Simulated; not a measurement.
# Optical spectrum of InP, level by level

Aim: to see which settings the spectrum of InP depends on, and what each costs. The cell comes from an older database entry, whose edges can differ from later determinations, mostly by under a per cent.

Method: DFT, PBE, plane-wave PAW, default files, scalar-relativistic, independent-particle optical response without local fields.

The database entry behind the starting cell differs from later determinations by our own check (0.1 to 0.3 % short, probably kX units), so it need not match the best structure at ambient conditions.

In doubt: masses and optical values from hybrid runs of this build are listed as unsure, which bears on optical spectra.

## 1. Starting point

The structure is cubic, space group F-43m (No. 216). Conventional cell: a = 5.861 Å, b = 5.861 Å, c = 5.861 Å, α = 90.00°, β = 90.00°, γ = 90.00°. Nearest to In lie 4 P at 2.54 Å. Nearest to P lie 4 In at 2.54 Å. Farther neighbours are not listed.

Coordinates:

```cif
data_structure
_symmetry_space_group_name_H-M 'F-43m'
_symmetry_Int_Tables_number 216
_cell_length_a 5.8610
_cell_length_b 5.8610
_cell_length_c 5.8610
_cell_angle_alpha 90.000
_cell_angle_beta 90.000
_cell_angle_gamma 90.000
_cell_volume 201.33
loop_
_atom_site_label
_atom_site_type_symbol
_atom_site_symmetry_multiplicity
_atom_site_Wyckoff_symbol
_atom_site_fract_x
_atom_site_fract_y
_atom_site_fract_z
_atom_site_occupancy
In1 In 4 a 0.00000 0.00000 0.00000 1
P1 P 4 c 0.25000 0.25000 0.25000 1
```

## 2. Spectrum

With the density converged, the vertical transitions are summed over the zone.

File input.yaml:

```yaml
crystal:
  lattice:
    - [0.0, 2.9305, 2.9305]
    - [2.9305, 0.0, 2.9305]
    - [2.9305, 2.9305, 0.0]
  atoms:
    - { symbol: In, position: [0.0, 0.0, 0.0] }
    - { symbol: P, position: [0.75, 0.75, 0.75] }
kpoints:
  mp_grid: { grid: [7, 7, 7] }
scf:
  occupations: { method: fixed }
hamiltonian:
  xc: pbe
  pseudopotentials: { kind: paw }
output:
  optics:
    e_range: [0, 20]
    de: 0.05
    sigma: 0.1
    nscf_kmesh: { grid: [10, 10, 10] }
    bands: { spectra_wanted_up_to: 20 }
```

Command:

```sh
$ dft run input.yaml --threads 4 --pin off --max-ram 8192MiB --backend cpu --events-out ev --progress --plain --runs-dir out
```

Numbers of over 12 decimals in the logs are rounded to 6 here.

The log of the run:

```text
[...]
Crystal: 2 atoms, lattice volume = 50.333 Å³
Basis set: ecut = 420 eV, 941 PW (Γ)
Bands: 13, of which v1, the nominal top of the filled ones, is band 9 counted from 1 (8 counted from 0)
[...]
Space group: F-43m (ITA 216), of the structure as read, at distance tolerance 3.7e-5 Å
k-points: 20 of 343 (time reversal used)
[...]
preconditioner: auto → none  [insulator: Δε(μ)=0.702 eV  Ē_g=14.743 eV  n_scr=14 (ndim 8)  ℏωp=22.2 eV  f_vac=0.021  ε∞_Penn≈3.3]
[...]
SCF 1 converged in 8 iterations: F = -6353.978111 eV  dr2 = 9.78e-12
[...]
SCF converged after 8 iterations
Free energy (F): -6353.978111 eV
[...]
Fermi energy:    6.998129 eV
[...]
(head of the table of spectra)
# eps_inf(xx yy zz) = 11.393923 11.393923 11.393923
# eps_inf_bands = all
# eps_inf_summed_bands(xx yy zz) = 11.323567 11.323567 11.323567
# eps_inf_completed(xx yy zz) = 11.393923 11.393923 11.393923
# k_sum = mesh_cells
# eps2_relative_error = 0.0023
# eps_inf_relative_error = 0.0037
# f_sum_n_eff(xx yy zz) = 12.796312 12.796312 12.796312 of n_electrons = 18.000000
# f_sum_n_eff_momentum_only(xx yy zz) = 9.853826 9.853826 9.853826
# n_bands = 35
# n_bands_set_by = photon_energy
# valid_up_to_ev = 30.575859
# evaluated_top_ev = 47.950000
# all_electron_strengths = true
# band_completion = completed
# lanczos_steps = 7
# wanted_up_to_ev = 20.000000
# change_inside_cells = 0.0009 (estimated)
```

It took 6.8 s on 4 threads of Arm Neoverse V2, shared host; peak memory 0.61 GiB; 25 s of CPU time.

Read-outs, printed or worked out from the files:

```
electronic dielectric constant ε∞, mean over x, y and z (by symmetry where fewer were run)                                                          : 11.39
absorption onset, first axis (α over 10⁴ cm⁻¹, or the direct gap if that lies higher)                                                               : 0.8193 eV
main peak of Im epsilon, first axis                                                                                                                 : 4.297 eV
centre of weight of the strongest loss peak in the window                                                                                           : 14.12 eV
photocurrent from vertical transitions in a film 500 nm thick on a perfect mirror (two passes), AM1.5G, no front reflection, all carriers collected : 54.08 mA/cm²
least direct gap on the mesh                                                                                                                        : 0.7148 eV
bands summed                                                                                                                                        : 35
spectra valid up to                                                                                                                                 : 30.58 eV
program's estimate of the k-sum error in Im epsilon                                                                                                 : 0.23 %
electrons in the f-sum                                                                                                                              : 12.80
```

The Im ε, any direction has structure finer than the step of the table below, so its rows give means over 0.5 eV, whole bins alone (the curve runs from 0 to 20 eV). Peaks (eV: height): 2.55: 12.6, 4.30: 32.4, 5.60: 12.7.

The Im ε, any direction by photon energy; means over each step:

| photon energy (eV) | Im ε, any direction |
| --- | --- |
| 0.5 | 0.0683 |
| 1.0 | 1.26 |
| 1.5 | 2.01 |
| 2.0 | 3.30 |
| 2.5 | 10.1 |
| 3.0 | 10.0 |
| 3.5 | 8.61 |
| 4.0 | 17.9 |
| 4.5 | 21.3 |
| 5.0 | 11.0 |
| 5.5 | 10.5 |
| 6.0 | 8.17 |
| 6.5 | 5.27 |
| 7.0 | 3.76 |
| 7.5 | 2.98 |
| 8.0 | 2.39 |
| 8.5 | 2.06 |
| 9.0 | 1.44 |
| 9.5 | 1.36 |
| 10.0 | 1.13 |
| 10.5 | 0.823 |
| 11.0 | 0.621 |
| 11.5 | 0.559 |
| 12.0 | 0.467 |
| 12.5 | 0.450 |
| 13.0 | 0.406 |
| 13.5 | 0.270 |
| 14.0 | 0.217 |
| 14.5 | 0.215 |
| 15.0 | 0.175 |
| 15.5 | 0.166 |
| 16.0 | 0.235 |
| 16.5 | 0.298 |
| 17.0 | 0.321 |
| 17.5 | 0.250 |
| 18.0 | 0.222 |
| 18.5 | 0.388 |
| 19.0 | 0.356 |
| 19.5 | 0.397 |

## 3. Base functional on a coarse mesh, 7×7×7

To tell the functional's effect from that of the sum over k, the base functional is repeated as a sum at the points of a coarse mesh.

input.yaml, the sections that differ from step 2:

```yaml
kpoints:
  mp_grid: { grid: [5, 5, 5] }
scf:
  occupations: { method: fixed }
  n_extra_bands: 12
output:
  optics:
    e_range: [0, 15]
    de: 0.05
    sigma: 0.2
    nscf_kmesh: { grid: [7, 7, 7] }
    kdotp_interpolation: "off"
    bands: scf
# crystal, hamiltonian: as in step 2
```

The log of the run:

```text
[...]
Crystal: 2 atoms, lattice volume = 50.333 Å³
Basis set: ecut = 420 eV, 941 PW (Γ)
Bands: 21, of which v1, the nominal top of the filled ones, is band 9 counted from 1 (8 counted from 0)
[...]
k-points: 10 of 125 (time reversal used)
[...]
SCF 1 converged in 8 iterations: F = -6353.947575 eV  dr2 = 9.88e-12
[...]
SCF converged after 8 iterations
Free energy (F): -6353.947575 eV
[...]
Fermi energy:    7.012726 eV
[...]
(head of the table of spectra)
# eps_inf(xx yy zz) = 17.413385 17.413385 17.413385
# eps_inf_bands = summed_by_request
# eps_inf_summed_bands(xx yy zz) = 17.413385 17.413385 17.413385
# k_sum = mesh_points (output.optics.kdotp_interpolation: off)
# eps_inf_relative_error = 0.4958
# f_sum_n_eff(xx yy zz) = 9.560724 9.560724 9.560724 of n_electrons = 18.000000
# f_sum_n_eff_momentum_only(xx yy zz) = 8.644734 8.644734 8.644734
# n_bands = 21
# valid_up_to_ev = 16.444667
# evaluated_top_ev = 36.850000
# all_electron_strengths = true
```

It took 1.5 s on 4 threads; peak memory 0.3 GiB; 4.2 s of CPU time.

Numbers from this step:

| Quantity | Value |
| --- | --- |
| electronic dielectric constant ε∞, mean over x, y and z (by symmetry where fewer were run) | 17.41 |
| least direct gap on the mesh | 0.7102 eV |
| bands summed | 21 |
| spectra valid up to | 16.44 eV |
| electrons in the f-sum | 9.561 |

The sum runs over mesh points 0.27 Å⁻¹ apart with no interpolation, so peaks are partly noise of the mesh and static values carry its error.

The runs together. Im ε against photon energy; read off at these points:

| photon energy (eV) | base run | base functional on a coarse mesh, 7×7×7 |
| --- | --- | --- |
| 0.00 | 0 | 0 |
| 0.50 | 4.8e-4 | 5.71 |
| 1.00 | 1.33 | 2.11 |
| 1.50 | 1.99 | 0.0485 |
| 2.00 | 3.14 | 11.4 |
| 2.50 | 11.9 | 17.3 |
| 3.00 | 9.94 | 4.19 |
| 3.50 | 8.48 | 11.8 |
| 4.00 | 17.9 | 18.6 |
| 4.25 | 30.9 | 24.9 |
| 4.30 | 32.4 | 23.7 |
| 4.50 | 18.6 | 12.2 |
| 5.00 | 10.7 | 7.81 |
| 5.50 | 10.5 | 11.1 |
| 5.60 | 12.7 | 14.6 |
| 6.00 | 8.04 | 10.9 |
| 6.50 | 5.22 | 5.26 |
| 7.00 | 3.73 | 3.84 |
| 7.50 | 3.01 | 2.26 |
| 8.00 | 2.23 | 2.36 |
| 8.50 | 2.02 | 1.54 |
| 9.00 | 1.35 | 2.66 |
| 9.50 | 1.40 | 1.12 |
| 10.00 | 1.14 | 0.852 |
| 10.50 | 0.830 | 0.714 |
| 11.00 | 0.604 | 0.907 |
| 11.50 | 0.556 | 0.410 |
| 12.00 | 0.461 | 0.385 |
| 12.50 | 0.448 | 0.522 |
| 13.00 | 0.428 | 0.410 |
| 13.50 | 0.268 | 0.168 |
| 14.00 | 0.212 | 0.178 |
| 14.50 | 0.217 | 0.230 |
| 15.00 | 0.173 | 0.154 |
| 15.50 | 0.159 | - |
| 16.00 | 0.238 | - |
| 16.50 | 0.284 | - |
| 17.00 | 0.317 | - |
| 17.50 | 0.255 | - |
| 18.00 | 0.211 | - |
| 18.50 | 0.413 | - |
| 19.00 | 0.340 | - |
| 19.50 | 0.415 | - |
| 20.00 | 0.293 | - |

ε∞ goes from 11.4 to 17.4 and the least direct gap goes from 0.715 to 0.710 eV, in 22 % of the base run's time. The lines are 0.2 eV wide here and 0.1 eV there, which moves peaks by itself. This run lacks the estimate for the higher bands; the summed bands alone gave 11.3 in the other.

## 4. Hybrid HSE06

With a share of exact exchange the empty bands move up; the electron-hole attraction is still left out at this level.

This step: DFT, HSE06, plane-wave PAW, default files, scalar-relativistic, independent-particle optical response without local fields.

input.yaml, the sections that differ from step 3:

```yaml
hamiltonian:
  xc: hse06
  pseudopotentials: { kind: paw }
output:
  optics:
    e_range: [0, 15]
    de: 0.05
    sigma: 0.2
    nscf_kmesh: { grid: [8, 8, 8] }
    bands: scf
# crystal, kpoints, scf: as in step 3
```

The log of the run:

```text
[...]
Crystal: 2 atoms, lattice volume = 50.333 Å³
Basis set: ecut = 420 eV, 941 PW (Γ)
Bands: 21, of which v1, the nominal top of the filled ones, is band 9 counted from 1 (8 counted from 0)
[...]
k-points: 10 of 125 (time reversal used)
[...]
SCF 3 converged in 7 iterations: F = -6358.482107 eV  dr2 = 7.39e-12
[...]
SCF 4 converged in 2 iterations: F = -6358.482107 eV  dr2 = 3.70e-12
[...]
Free energy (F): -6358.482107 eV
[...]
Fermi energy:    6.583663 eV
[...]
(head of the table of spectra)
# eps_inf(xx yy zz) = 8.736676 8.736676 8.736676
# eps_inf_bands = summed_by_request
# eps_inf_summed_bands(xx yy zz) = 8.736676 8.736676 8.736676
# k_sum = mesh_points (a hybrid's exchange is known at the k-points alone)
# f_sum_n_eff(xx yy zz) = 10.532907 10.532907 10.532907 of n_electrons = 18.000000
# f_sum_n_eff_momentum_only(xx yy zz) = 7.464227 7.464227 7.464227
# n_bands = 21
# valid_up_to_ev = 10.318853
# loss_band_truncation_warned_of = loss_summed_bands_xx loss_summed_bands_yy loss_summed_bands_zz
# evaluated_top_ev = 40.350000
# all_electron_strengths = true
```

It took 6.3 min on 4 threads; peak memory 0.95 GiB; 24 min of CPU time.

Read-outs, printed or worked out from the files:

```
electronic dielectric constant ε∞, mean over x, y and z (by symmetry where fewer were run) : 8.737
least direct gap on the mesh                                                               : 1.513 eV
spectra valid up to                                                                        : 10.32 eV
electrons in the f-sum                                                                     : 10.53
```

The sum runs over mesh points 0.23 Å⁻¹ apart with no interpolation, so peaks are partly noise of the mesh and static values carry its error.

The runs together. Table of Im ε by photon energy; read off at these points:

| photon energy (eV) | yardstick | hybrid HSE06 |
| --- | --- | --- |
| 0.00 | 0 | 0 |
| 0.50 | 5.71 | 0 |
| 0.70 | 17.2 | 0 |
| 1.00 | 2.11 | 0.00454 |
| 1.50 | 0.0485 | 3.25 |
| 2.00 | 11.4 | 0.00906 |
| 2.50 | 17.3 | 3.98 |
| 3.00 | 4.19 | 2.74 |
| 3.50 | 11.8 | 7.40 |
| 3.80 | 23.2 | 2.25 |
| 4.00 | 18.6 | 6.31 |
| 4.25 | 24.9 | 10.2 |
| 4.50 | 12.2 | 14.3 |
| 5.00 | 7.81 | 19.9 |
| 5.15 | 7.47 | 25.9 |
| 5.50 | 11.1 | 11.8 |
| 5.75 | 17.5 | 8.17 |
| 6.00 | 10.9 | 4.28 |
| 6.50 | 5.26 | 18.6 |
| 7.00 | 3.84 | 4.30 |
| 7.50 | 2.26 | 4.48 |
| 8.00 | 2.36 | 3.30 |
| 8.50 | 1.54 | 1.37 |
| 9.00 | 2.66 | 2.79 |
| 9.50 | 1.12 | 2.18 |
| 10.00 | 0.852 | 2.33 |
| 10.50 | 0.714 | - |
| 11.00 | 0.907 | - |
| 11.50 | 0.410 | - |
| 12.00 | 0.385 | - |
| 12.50 | 0.522 | - |
| 13.00 | 0.410 | - |
| 13.50 | 0.168 | - |
| 14.00 | 0.178 | - |
| 14.50 | 0.230 | - |
| 15.00 | 0.154 | - |

Against “base functional on a coarse mesh, 7×7×7”: ε∞ goes from 17.4 to 8.74 and the least direct gap goes from 0.710 to 1.51 eV, at 257 times that run's time.

## 5. Functional r2SCAN

r2SCAN is a meta-GGA; through the kinetic-energy density it tends to open gaps somewhat over a GGA.

This step: DFT, r2SCAN, plane-wave PAW, default files, scalar-relativistic, independent-particle optical response without local fields.

File input.yaml:

```yaml
crystal:
  lattice:
    - [0.0, 2.9305, 2.9305]
    - [2.9305, 0.0, 2.9305]
    - [2.9305, 2.9305, 0.0]
  atoms:
    - { symbol: In, position: [0.0, 0.0, 0.0] }
    - { symbol: P, position: [0.75, 0.75, 0.75] }
kpoints:
  mp_grid: { grid: [7, 7, 7] }
scf:
  occupations: { method: fixed }
hamiltonian:
  xc: r2scan
  pseudopotentials: { kind: paw }
output:
  optics:
    e_range: [0, 20]
    de: 0.05
    sigma: 0.1
    nscf_kmesh: { grid: [10, 10, 10] }
    bands: { spectra_wanted_up_to: 20 }
```

The log of the run:

```text
[...]
Crystal: 2 atoms, lattice volume = 50.333 Å³
Basis set: ecut = 500 eV, 1243 PW (Γ), exchange–correlation on 128×128×128 points (64 copies of the dense FFT grid, shifted against one another)
Bands: 13, of which v1, the nominal top of the filled ones, is band 9 counted from 1 (8 counted from 0)
[...]
k-points: 20 of 343 (time reversal used)
[...]
SCF 1 converged in 9 iterations: F = -6371.729557 eV  dr2 = 4.15e-13
[...]
SCF converged after 9 iterations
Free energy (F): -6371.729557 eV
[...]
Fermi energy:    6.819520 eV
[...]
(head of the table of spectra)
# eps_inf(xx yy zz) = 9.622101 9.622101 9.622101
# eps_inf_bands = all
# eps_inf_summed_bands(xx yy zz) = 9.555358 9.555358 9.555358
# eps_inf_completed(xx yy zz) = 9.622101 9.622101 9.622101
# k_sum = mesh_cells
# eps2_relative_error = 0.0023
# eps_inf_relative_error = 0.0037
# f_sum_n_eff(xx yy zz) = 13.403186 13.403186 13.403186 of n_electrons = 18.000000
# f_sum_n_eff_momentum_only(xx yy zz) = 9.377928 9.377928 9.377928
# n_bands = 35
# n_bands_set_by = photon_energy
# valid_up_to_ev = 32.102777
# evaluated_top_ev = 49.800000
# all_electron_strengths = true
# band_completion = completed
# lanczos_steps = 8
# wanted_up_to_ev = 20.000000
# change_inside_cells = 0.0009 (estimated)
```

Wall time 13 s (4 threads); peak memory 0.74 GiB; 48 s of CPU time.

Read-outs, printed or worked out from the files:

| Quantity | Value |
| --- | --- |
| electronic dielectric constant ε∞, mean over x, y and z (by symmetry where fewer were run) | 9.622 |
| absorption onset, first axis (α over 10⁴ cm⁻¹, or the direct gap if that lies higher) | 1.242 eV |
| main peak of Im epsilon, first axis | 4.650 eV |
| centre of weight of the strongest loss peak in the window | 14.69 eV |
| photocurrent from vertical transitions in a film 500 nm thick on a perfect mirror (two passes), AM1.5G, no front reflection, all carriers collected | 37.73 mA/cm² |
| least direct gap on the mesh | 1.164 eV |
| bands summed | 35 |
| spectra valid up to | 32.10 eV |
| electrons in the f-sum | 13.40 |

The Im ε has structure finer than the step of the table below, so its rows give means over 0.5 eV, whole bins alone (the curve runs from 0 to 20 eV). Peaks (eV: height): base run 2.55: 12.6, 4.30: 32.4, 5.60: 12.7; functional r2SCAN 4.65: 31.1.

The runs together. Im ε against photon energy; means over each step:

| photon energy (eV) | base run | functional r2SCAN |
| --- | --- | --- |
| 0.5 | 0.0683 | 0 |
| 1.0 | 1.26 | 0.0945 |
| 1.5 | 2.01 | 1.06 |
| 2.0 | 3.30 | 1.75 |
| 2.5 | 10.1 | 3.37 |
| 3.0 | 10.0 | 9.72 |
| 3.5 | 8.61 | 8.61 |
| 4.0 | 17.9 | 8.58 |
| 4.5 | 21.3 | 22.9 |
| 5.0 | 11.0 | 15.5 |
| 5.5 | 10.5 | 9.61 |
| 6.0 | 8.17 | 10.5 |
| 6.5 | 5.27 | 7.13 |
| 7.0 | 3.76 | 4.79 |
| 7.5 | 2.98 | 3.52 |
| 8.0 | 2.39 | 2.83 |
| 8.5 | 2.06 | 2.35 |
| 9.0 | 1.44 | 1.96 |
| 9.5 | 1.36 | 1.42 |
| 10.0 | 1.13 | 1.36 |
| 10.5 | 0.823 | 1.10 |
| 11.0 | 0.621 | 0.826 |
| 11.5 | 0.559 | 0.621 |
| 12.0 | 0.467 | 0.576 |
| 12.5 | 0.450 | 0.463 |
| 13.0 | 0.406 | 0.452 |
| 13.5 | 0.270 | 0.421 |
| 14.0 | 0.217 | 0.299 |
| 14.5 | 0.215 | 0.228 |
| 15.0 | 0.175 | 0.213 |
| 15.5 | 0.166 | 0.193 |
| 16.0 | 0.235 | 0.162 |
| 16.5 | 0.298 | 0.180 |
| 17.0 | 0.321 | 0.251 |
| 17.5 | 0.250 | 0.314 |
| 18.0 | 0.222 | 0.282 |
| 18.5 | 0.388 | 0.223 |
| 19.0 | 0.356 | 0.257 |
| 19.5 | 0.397 | 0.374 |

ε∞ goes from 11.4 to 9.62, the least direct gap goes from 0.715 to 1.16 eV, the onset goes from 0.819 to 1.24 eV and the main peak goes from 4.30 to 4.65 eV, at 1.9 times the base run's time.

[end of part 1 of 2]

[Logs are printed without paths, hosts, clocks, repeated set-up lines and the standing remarks that a program may print on its own settings, such as how far it seeks lower states.]

[Hosts, paths, dates, database ids (printed as entryN), source tags and the programs' standing remarks are cut or masked in the printed files.]
